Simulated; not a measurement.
# Charge trapping in a frame of ionic liquid MMIM+ triflate with Li salt from 300 K (129 atoms)

Aim: add and remove one electron in a frame of ionic liquid MMIM+ triflate with Li salt from 300 K (129 atoms), with atoms held and relaxed, and read trapping energy and localisation.

Program: an electronic-structure code. Level of theory: Kohn-Sham DFT, PBE+D3(BJ), PAW (set soft_2), plane waves. Results are calculated unless marked as measured.

## 1. Starting point

The cell holds 129 atoms: 31 C, 10 N, 45 H, 18 O, 6 S, 18 F and 1 Li. Cell: a = 11.596 Å, b = 11.596 Å, c = 11.596 Å, α = 90.0°, β = 90.0°, γ = 90.0°. 5 MMIM+, 6 triflate, 1 Li+ placed at random, at 1.48 g/cm³; overlaps pushed apart, then 10 ps at 700 K with Joung-Cheatham ions (J. Phys. Chem. B 112, 9020 (2008)); MMFF94 bonds, angles, torsions, charges and radii (Halgren, J. Comput. Chem. 17, 490 (1996)) in harmonic and 12-6 forms; charges of ions scaled by 0.8. Snapshot after 30 ps at 300 K and fixed volume.

Limits known from the start: The network of contacts between molecules at the start is that of the classical potential that made the cell, and needn't be the one that DFT or experiment would give. The Brillouin zone is sampled at Γ only, in a cell whose shortest periodic width is 12 Å. The liquid is relaxed first, so the results are those of a frozen frame at zero temperature.

## 2. Single point at the start

A single point comes first, to see the forces before anything moves.

input.yaml reads:

```yaml
crystal:
  lattice:
    - [11.59625, 0.0, 0.0]
    - [0.0, 11.59625, 0.0]
    - [0.0, 0.0, 11.59625]
  atoms:
    - { symbol: C, position: [0.68968, 0.82253, 0.68086] }
    - { symbol: "N", position: [0.77977, 0.8186, 0.77002] }
    - { symbol: C, position: [0.89737, 0.8178, 0.74296] }
    - { symbol: C, position: [0.9557, 0.80336, 0.84274] }
    - { symbol: "N", position: [0.87198, 0.8121, 0.92867] }
    - { symbol: C, position: [0.89854, 0.797, 0.05281] }
    - { symbol: C, position: [0.76481, 0.80639, 0.88215] }
    - { symbol: H, position: [0.70762, 0.7494, 0.62298] }
    - { symbol: H, position: [0.69517, 0.8966, 0.63348] }
    - { symbol: H, position: [0.60555, 0.80958, 0.70978] }
    - { symbol: H, position: [0.93396, 0.82123, 0.65794] }
    - { symbol: H, position: [0.04266, 0.79167, 0.8751] }
    - { symbol: H, position: [0.90838, 0.70932, 0.06261] }
    - { symbol: H, position: [0.82781, 0.83865, 0.09024] }
    - { symbol: H, position: [0.97543, 0.84275, 0.08904] }
    - { symbol: H, position: [0.68256, 0.80906, 0.92902] }
    - { symbol: C, position: [0.48715, 0.40768, 0.72098] }
    - { symbol: "N", position: [0.37193, 0.4481, 0.73802] }
    - { symbol: C, position: [0.33824, 0.56318, 0.74604] }
    - { symbol: C, position: [0.22745, 0.56044, 0.78495] }
    - { symbol: "N", position: [0.19274, 0.44712, 0.77924] }
    - { symbol: C, position: [0.07684, 0.41556, 0.80268] }
    - { symbol: C, position: [0.28659, 0.37888, 0.75981] }
    - { symbol: H, position: [0.49708, 0.33018, 0.76441] }
    - { symbol: H, position: [0.54639, 0.48043, 0.73851] }
    - { symbol: H, position: [0.49536, 0.37722, 0.63287] }
    - { symbol: H, position: [0.40652, 0.62134, 0.74081] }
    - { symbol: H, position: [0.16195, 0.62753, 0.79263] }
    - { symbol: H, position: [0.06811, 0.38853, 0.88549] }
    - { symbol: H, position: [0.05783, 0.34289, 0.74427] }
    - { symbol: H, position: [0.02117, 0.48229, 0.7688] }
    - { symbol: H, position: [0.28337, 0.2848, 0.76403] }
    [... 91 atom lines left out ...]
    - { symbol: O, position: [0.36019, 0.39869, 0.01878] }
    - { symbol: C, position: [0.37721, 0.22569, 0.15982] }
    - { symbol: F, position: [0.33707, 0.12158, 0.18212] }
    - { symbol: F, position: [0.34907, 0.29643, 0.24848] }
    - { symbol: F, position: [0.49182, 0.20908, 0.15808] }
    - { symbol: Li, position: [0.44565, 0.53657, 0.04637] }
kpoints:
  mp_grid: { grid: [1, 1, 1] }
hamiltonian:
  xc: pbe
  dispersion: d3bj
scf:
  occupations: { method: gaussian, width: 0.05 }
output:
  forces: true
```

Launch:

```sh
> dft run input.yaml --threads 4 --pin off --max-ram 8192MiB --backend cpu --events-out ev --progress --plain --runs-dir out
```

Numbers of over 12 decimals in the logs are rounded to 6 here.

Log:

```text
[...]
Pseudopotentials: kind: paw
Pseudopotential: C, paw, valence charge 4, recommended cutoff 420 eV (normal), C.paw
Pseudopotential: N, paw, valence charge 5, recommended cutoff 420 eV (normal), N.paw
Pseudopotential: H, paw, valence charge 1, recommended cutoff 420 eV (normal), H.paw
Pseudopotential: O, paw, valence charge 6, recommended cutoff 420 eV (normal), O.paw
Pseudopotential: S, paw, valence charge 6, recommended cutoff 420 eV (normal), S.paw
Pseudopotential: F, paw, valence charge 7, recommended cutoff 420 eV (normal), F.paw
Pseudopotential: Li, paw, valence charge 3, recommended cutoff 420 eV (normal), Li.paw
[... 5 lines on functional and potentials left out ...]
Crystal: 129 atoms, lattice volume = 1559.383 Å³
Basis set: ecut = 420 eV, 30551 PW (Γ), exchange–correlation on 160×160×160 points (8 copies of the dense FFT grid, shifted against one another)
Bands: 375, of which v1, the nominal top of the filled ones, is band 246 counted from 1 (245 counted from 0)
Symmetry: 1 space group operations
Space group: P1 (ITA 1), of the structure as read, at distance tolerance 1.2e-4 Å
k-points: 1
[... 15 lines on functional and potentials left out ...]
Initial density: superposition of atomic densities (neutral atoms: chi_scale 0, normalization atom), corrected by the library's trained network
Initial wavefunctions: pseudopotential atomic-orbital guess
[...]
SCF iter   1: F=—  HF=-42703.041528 eV  |F-HF|=—  |Δ(HF+E_count)|=         —  Δρ=6.27e-3  dr2=7.30e-1  ethr=1.77e-3  ⟨swp⟩=5.0  Hψ=1612  notcnv=0  defer=108
preconditioner: auto → Resta (q_TF=auto, 2.251 Å⁻¹)  ε∞=2.6  [insulator: Δε(μ)=3.941 eV  Ē_g=15.753 eV  σ=0.050 eV  W_gap=1.00  n_scr=304 (ndim 8)  ℏωp=20.0 eV  f_vac=0.274  D(μ)=0.00/eV (n_scr^D=0)  ε∞_Penn≈2.6]
SCF iter   2: F=—  HF=-42702.851355 eV  |F-HF|=—  |Δ(HF+E_count)|=   1.90e-1  Δρ=3.02e-3  dr2=1.52e-1  ethr=1.48e-4  ⟨swp⟩=2.0  Hψ=637  notcnv=0  defer=124
SCF iter   3: F=—  HF=-42702.848152 eV  |F-HF|=—  |Δ(HF+E_count)|=   3.20e-3  Δρ=1.41e-3  dr2=4.45e-2  ethr=3.09e-5  ⟨swp⟩=2.0  Hψ=479  notcnv=0  defer=34
automatic band count: iteration 3 solves 285 bands in place of 375: the levels show a gap, and the empty bands left out lie too high to hold charge; the band table lists the bands solved (type scf.n_extra_bands for more)
SCF iter   4: F=—  HF=-42702.841203 eV  |F-HF|=—  |Δ(HF+E_count)|=   6.95e-3  Δρ=5.02e-4  dr2=5.67e-3  ethr=9.04e-6  ⟨swp⟩=2.0  Hψ=473  notcnv=0  defer=34
SCF iter   5: F=—  HF=-42702.840219 eV  |F-HF|=—  |Δ(HF+E_count)|=   9.84e-4  Δρ=3.18e-4  dr2=1.62e-3  ethr=1.15e-6  ⟨swp⟩=2.0  Hψ=550  notcnv=0  defer=34
[...]
SCF iter  10: F=—  HF=-42702.839856 eV  |F-HF|=—  |Δ(HF+E_count)|=   1.79e-7  Δρ=2.86e-6  dr2=1.26e-7  ethr=1.13e-10  ⟨swp⟩=2.0  Hψ=478  notcnv=0  defer=34
SCF iter  11: F=-42702.839856 eV  HF=-42702.839856 eV  |F-HF|=1.54e-9  |Δ(HF+E_count)|=   1.14e-8  Δρ=8.99e-7  dr2=1.31e-8  ethr=2.03e-11  ⟨swp⟩=4.0  Hψ=976  notcnv=0
SCF 1 converged in 11 iterations: F = -42702.839856 eV  dr2 = 1.31e-8
[...]
SCF converged after 11 iterations
Free energy (F): -42702.839856 eV
Harris-Foulkes:  -42702.839856 eV  (|F-HF|=1.54e-9)
Internal energy: -42702.839856 eV  (E = F + TS)
E sigma→0 (E₀):  -42702.839856 eV
Fermi energy:    2.227742 eV
--- Per-component energies (eV) ---
[...]
Σ components = -42702.839856   (vs F -42702.839856, Δ=0.00e0)
--- Forces (eV/Å), atoms counted from 1 ---
  atom   1  C      1.76515100    -2.81475873     0.21327610
  atom   2  N     -0.17016345    -0.07198517    -1.90070121
  atom   3  C     -0.04786425    -0.53241281    -0.36672888
  atom   4  C     -0.86468419     0.82671310     1.71907788
[...]
atom 129  Li    -0.33307403    -0.29003605    -0.17255991
  max |Σ_I F_I| component: 8.11e-5 eV/Å
```

Wall time 16 s (4 threads of AMD EPYC 7R13 (Zen 3), shared host); peak memory 2 GiB; 52 s of CPU time.

The r.m.s. force at the start is 0.99 eV/Å.

## 3. Relaxation

With the cell held, the atoms are moved downhill towards a nearby minimum.

input.yaml reads:

```yaml
crystal:
  lattice:
    - [11.59625, 0.0, 0.0]
    - [0.0, 11.59625, 0.0]
    - [0.0, 0.0, 11.59625]
  atoms:
    [... the 129 atom lines of step 2 ...]
kpoints:
  mp_grid: { grid: [1, 1, 1] }
hamiltonian:
  xc: pbe
  dispersion: d3bj
scf:
  occupations: { method: gaussian, width: 0.05 }
output:
  forces: true
relax:
  f_tol: 0.06
  max_steps: 150
```

Log:

```text
[...]
Crystal: 129 atoms, lattice volume = 1559.383 Å³
Basis set: ecut = 420 eV, 30551 PW (Γ), exchange–correlation on 160×160×160 points (8 copies of the dense FFT grid, shifted against one another)
Bands: 375, of which v1, the nominal top of the filled ones, is band 246 counted from 1 (245 counted from 0)
Symmetry: 1 space group operations
[...]
k-points: 1
[...]
SCF iter   1: F=—  HF=-42703.041527 eV  |F-HF|=—  |Δ(HF+E_count)|=         —  Δρ=6.27e-3  dr2=7.30e-1  ethr=1.77e-3  ⟨swp⟩=5.0  Hψ=1612  notcnv=0  defer=108
[...]
SCF iter   7: F=-42702.839845 eV  HF=-42702.839853 eV  |F-HF|=8.81e-6  |Δ(HF+E_count)|=   8.75e-6  Δρ=3.99e-5  dr2=2.69e-5  ethr=1.83e-8  ⟨swp⟩=2.0  Hψ=1098  notcnv=0
SCF 1 converged in 7 iterations: F = -42702.839845 eV  dr2 = 2.69e-5
[...]
relax step   1: F+E_penalty+E_count = -42702.83984454 eV  Δ(F+E_penalty+E_count) = +0.000e0 eV  max|allowed force component| = 3.682e0 eV/Å  Δτ_max = 0.0000 Å  (7 SCF iters, dr2 threshold 9.00e-5 eV, accepted)
[...]
relax step   2: F+E_penalty+E_count = -42707.44478942 eV  Δ(F+E_penalty+E_count) = -4.605e0 eV  max|allowed force component| = 1.595e0 eV/Å  Δτ_max = 0.1926 Å  (7 SCF iters, dr2 threshold 1.00e-4 eV, accepted)
[...]
relax step   3: F+E_penalty+E_count = -42708.82060642 eV  Δ(F+E_penalty+E_count) = -1.376e0 eV  max|allowed force component| = 6.342e-1 eV/Å  Δτ_max = 0.1947 Å  (7 SCF iters, dr2 threshold 1.00e-4 eV, accepted)
relax step   4: F+E_penalty+E_count = -42709.19247255 eV  Δ(F+E_penalty+E_count) = -3.719e-1 eV  max|allowed force component| = 3.580e-1 eV/Å  Δτ_max = 0.1922 Å  (7 SCF iters, dr2 threshold 6.36e-5 eV, accepted)
relax step   5: F+E_penalty+E_count = -42709.41300543 eV  Δ(F+E_penalty+E_count) = -2.205e-1 eV  max|allowed force component| = 3.137e-1 eV/Å  Δτ_max = 0.1968 Å  (7 SCF iters, dr2 threshold 2.03e-5 eV, accepted)
relax step   6: F+E_penalty+E_count = -42709.56530615 eV  Δ(F+E_penalty+E_count) = -1.523e-1 eV  max|allowed force component| = 3.437e-1 eV/Å  Δτ_max = 0.1922 Å  (7 SCF iters, dr2 threshold 3.14e-5 eV, accepted)
relax step   7: F+E_penalty+E_count = -42709.71131434 eV  Δ(F+E_penalty+E_count) = -1.460e-1 eV  max|allowed force component| = 5.369e-1 eV/Å  Δτ_max = 0.1934 Å  (7 SCF iters, dr2 threshold 9.07e-5 eV, accepted)
relax step   8: F+E_penalty+E_count = -42709.80145251 eV  Δ(F+E_penalty+E_count) = -9.014e-2 eV  max|allowed force component| = 4.771e-1 eV/Å  Δτ_max = 0.1950 Å  (7 SCF iters, dr2 threshold 1.00e-4 eV, accepted)
relax step   9: F+E_penalty+E_count = -42709.86629818 eV  Δ(F+E_penalty+E_count) = -6.485e-2 eV  max|allowed force component| = 2.793e-1 eV/Å  Δτ_max = 0.1952 Å  (7 SCF iters, dr2 threshold 1.00e-4 eV, accepted)
relax step  10: F+E_penalty+E_count = -42709.91764654 eV  Δ(F+E_penalty+E_count) = -5.135e-2 eV  max|allowed force component| = 3.088e-1 eV/Å  Δτ_max = 0.1322 Å  (7 SCF iters, dr2 threshold 2.68e-5 eV, accepted)
relax step  11: F+E_penalty+E_count = -42709.96143564 eV  Δ(F+E_penalty+E_count) = -4.379e-2 eV  max|allowed force component| = 3.873e-1 eV/Å  Δτ_max = 0.1923 Å  (7 SCF iters, dr2 threshold 3.27e-5 eV, accepted)
relax step  12: F+E_penalty+E_count = -42710.00203582 eV  Δ(F+E_penalty+E_count) = -4.060e-2 eV  max|allowed force component| = 3.221e-1 eV/Å  Δτ_max = 0.1826 Å  (6 SCF iters, dr2 threshold 1.00e-4 eV, accepted)
relax step  13: F+E_penalty+E_count = -42710.04559808 eV  Δ(F+E_penalty+E_count) = -4.356e-2 eV  max|allowed force component| = 3.561e-1 eV/Å  Δτ_max = 0.1950 Å  (7 SCF iters, dr2 threshold 7.18e-5 eV, accepted)
relax step  14: F+E_penalty+E_count = -42710.08219067 eV  Δ(F+E_penalty+E_count) = -3.659e-2 eV  max|allowed force component| = 5.144e-1 eV/Å  Δτ_max = 0.1948 Å  (6 SCF iters, dr2 threshold 8.77e-5 eV, accepted)
relax step  15: F+E_penalty+E_count = -42710.11205306 eV  Δ(F+E_penalty+E_count) = -2.986e-2 eV  max|allowed force component| = 6.655e-1 eV/Å  Δτ_max = 0.1914 Å  (6 SCF iters, dr2 threshold 1.00e-4 eV, accepted)
relax step  16: F+E_penalty+E_count = -42710.14425582 eV  Δ(F+E_penalty+E_count) = -3.220e-2 eV  max|allowed force component| = 6.426e-1 eV/Å  Δτ_max = 0.1519 Å  (6 SCF iters, dr2 threshold 1.00e-4 eV, accepted)
relax step  17: F+E_penalty+E_count = -42710.17509953 eV  Δ(F+E_penalty+E_count) = -3.084e-2 eV  max|allowed force component| = 5.261e-1 eV/Å  Δτ_max = 0.1588 Å  (6 SCF iters, dr2 threshold 1.00e-4 eV, accepted)
relax step  18: F+E_penalty+E_count = -42710.20447229 eV  Δ(F+E_penalty+E_count) = -2.937e-2 eV  max|allowed force component| = 4.770e-1 eV/Å  Δτ_max = 0.1950 Å  (6 SCF iters, dr2 threshold 1.00e-4 eV, accepted)
relax step  19: F+E_penalty+E_count = -42710.22915239 eV  Δ(F+E_penalty+E_count) = -2.468e-2 eV  max|allowed force component| = 4.588e-1 eV/Å  Δτ_max = 0.1984 Å  (6 SCF iters, dr2 threshold 1.00e-4 eV, accepted)
relax step  20: F+E_penalty+E_count = -42710.25138799 eV  Δ(F+E_penalty+E_count) = -2.224e-2 eV  max|allowed force component| = 2.940e-1 eV/Å  Δτ_max = 0.1279 Å  (6 SCF iters, dr2 threshold 1.00e-4 eV, accepted)
relax step  21: F+E_penalty+E_count = -42710.27804091 eV  Δ(F+E_penalty+E_count) = -2.665e-2 eV  max|allowed force component| = 3.281e-1 eV/Å  Δτ_max = 0.1931 Å  (7 SCF iters, dr2 threshold 3.55e-5 eV, accepted)
relax step  22: F+E_penalty+E_count = -42710.29249921 eV  Δ(F+E_penalty+E_count) = -1.446e-2 eV  max|allowed force component| = 3.928e-1 eV/Å  Δτ_max = 0.1235 Å  (6 SCF iters, dr2 threshold 4.42e-5 eV, accepted)
relax step  23: F+E_penalty+E_count = -42710.31084785 eV  Δ(F+E_penalty+E_count) = -1.835e-2 eV  max|allowed force component| = 4.899e-1 eV/Å  Δτ_max = 0.1365 Å  (6 SCF iters, dr2 threshold 1.00e-4 eV, accepted)
relax step  24: F+E_penalty+E_count = -42710.32745840 eV  Δ(F+E_penalty+E_count) = -1.661e-2 eV  max|allowed force component| = 5.400e-1 eV/Å  Δτ_max = 0.1315 Å  (6 SCF iters, dr2 threshold 1.00e-4 eV, accepted)
[...]
relax step  42: F+E_penalty+E_count = -42710.52705160 eV  Δ(F+E_penalty+E_count) = -1.105e-2 eV  max|allowed force component| = 2.179e-1 eV/Å  Δτ_max = 0.1524 Å  (6 SCF iters, dr2 threshold 8.20e-5 eV, accepted)
relax step  43: F+E_penalty+E_count = -42710.53671576 eV  Δ(F+E_penalty+E_count) = -9.664e-3 eV  max|allowed force component| = 2.308e-1 eV/Å  Δτ_max = 0.1987 Å  (7 SCF iters, dr2 threshold 2.20e-5 eV, accepted)
relax step  44: F+E_penalty+E_count = -42710.54055947 eV  Δ(F+E_penalty+E_count) = -3.844e-3 eV  max|allowed force component| = 3.494e-1 eV/Å  Δτ_max = 0.1862 Å  (6 SCF iters, dr2 threshold 2.47e-5 eV, accepted)
relax step  45: F+E_penalty+E_count = -42710.54917458 eV  Δ(F+E_penalty+E_count) = -8.615e-3 eV  max|allowed force component| = 1.836e-1 eV/Å  Δτ_max = 0.0261 Å  (5 SCF iters, dr2 threshold 1.00e-4 eV, accepted)
relax step  46: F+E_penalty+E_count = -42710.55588718 eV  Δ(F+E_penalty+E_count) = -6.713e-3 eV  max|allowed force component| = 1.291e-1 eV/Å  Δτ_max = 0.0504 Å  (6 SCF iters, dr2 threshold 9.31e-6 eV, accepted)
relax step  47: F+E_penalty+E_count = -42710.56280243 eV  Δ(F+E_penalty+E_count) = -6.915e-3 eV  max|allowed force component| = 9.656e-2 eV/Å  Δτ_max = 0.1113 Å  (7 SCF iters, dr2 threshold 4.60e-6 eV, accepted)
relax step  48: F+E_penalty+E_count = -42710.56590096 eV  Δ(F+E_penalty+E_count) = -3.099e-3 eV  max|allowed force component| = 2.158e-1 eV/Å  Δτ_max = 0.1973 Å  (8 SCF iters, dr2 threshold 4.61e-6 eV, accepted)
relax step  49: F+E_penalty+E_count = -42710.57044123 eV  Δ(F+E_penalty+E_count) = -4.540e-3 eV  max|allowed force component| = 9.726e-2 eV/Å  Δτ_max = 0.0514 Å  (5 SCF iters, dr2 threshold 2.61e-5 eV, accepted)
relax step  50: F+E_penalty+E_count = -42710.57329314 eV  Δ(F+E_penalty+E_count) = -2.852e-3 eV  max|allowed force component| = 5.159e-2 eV/Å  Δτ_max = 0.0521 Å  (9 SCF iters, accepted)
relax step  51: F+E_penalty+E_count = -42710.57644855 eV  Δ(F+E_penalty+E_count) = -3.155e-3 eV  max|allowed force component| = 6.178e-2 eV/Å  Δτ_max = 0.1220 Å  (10 SCF iters, accepted)
[...]
relax step  52: F+E_penalty+E_count = -42710.57790845 eV  Δ(F+E_penalty+E_count) = -1.460e-3 eV  max|allowed force component| = 4.602e-2 eV/Å  Δτ_max = 0.0955 Å  (9 SCF iters, accepted)
SCF converged after 9 iterations
Free energy (F): -42710.577908 eV
[...]
Internal energy: -42710.577908 eV  (E = F + TS)
E sigma→0 (E₀):  -42710.577908 eV
Fermi energy:    1.935304 eV
[...]
--- Forces (eV/Å), atoms counted from 1 ---
  atom   1  C     -0.00515215    -0.00340480    -0.00861208
  atom   2  N     -0.00053782    -0.01620833    -0.01203656
  atom   3  C     -0.00638826     0.03229561     0.00065215
  atom   4  C      0.01535080    -0.02363306     0.00535515
  atom   5  N     -0.00965153     0.01252028     0.00866426
  atom   6  C      0.00517094     0.00110967     0.00591559
  atom   7  C     -0.00654867    -0.00664592     0.00361947
  atom   8  H      0.00161802     0.00600362     0.00059483
  atom   9  H      0.00073177     0.00126820     0.00087465
  atom  10  H      0.00448319    -0.00302094    -0.00024136
  atom  11  H     -0.00131644     0.00442870     0.00258200
  atom  12  H      0.00401972     0.00086398    -0.00246185
  atom  13  H     -0.00969595     0.00504718    -0.00010929
  atom  14  H      0.00594902     0.00739297    -0.00319043
[...]
atom 128  F     -0.00154488    -0.00028767    -0.00014409
  atom 129  Li     0.00230573     0.00435464    -0.00228584
  max |Σ_I F_I| component: 2.14e-4 eV/Å
--- Relaxed structure (52 steps of the walk, 52 accepted, 0 SCFs on fresh bases) ---
  F+E_penalty+E_count = -42710.57790845 eV   max|allowed force component| = 4.602e-2 eV/Å
  atoms:
    - { symbol: C, position: [0.739661, 0.793876, 0.639324] }
    - { symbol: N, position: [0.831973, 0.810925, 0.723834] }
    - { symbol: C, position: [0.935117, 0.866931, 0.702980] }
    - { symbol: C, position: [0.996996, 0.863617, 0.803345] }
[...]
- { symbol: Li, position: [0.456278, 0.519868, 0.069421] }
```

It took 7.3 min on 4 threads; peak memory 2 GiB; 26 min of CPU time.

The relaxation converged after 52 steps, 7.74 eV below its start, with a largest force component of 0.046 eV/Å.

[end of part 1 of 4]

[Logs are printed without paths, hosts, clocks, repeated set-up lines and the standing remarks that a program may print on its own settings, such as how far it seeks lower states.]

[Hosts, paths, dates, database ids (printed as entryN), source tags and the programs' standing remarks are cut or masked in the printed files.]

[The MMFF94 radii named for the starting cell were scaled by 0.96; in molecules described by MMFF94, hydrogen bound to N, O or S took a small fixed 12-6 site in their place.]
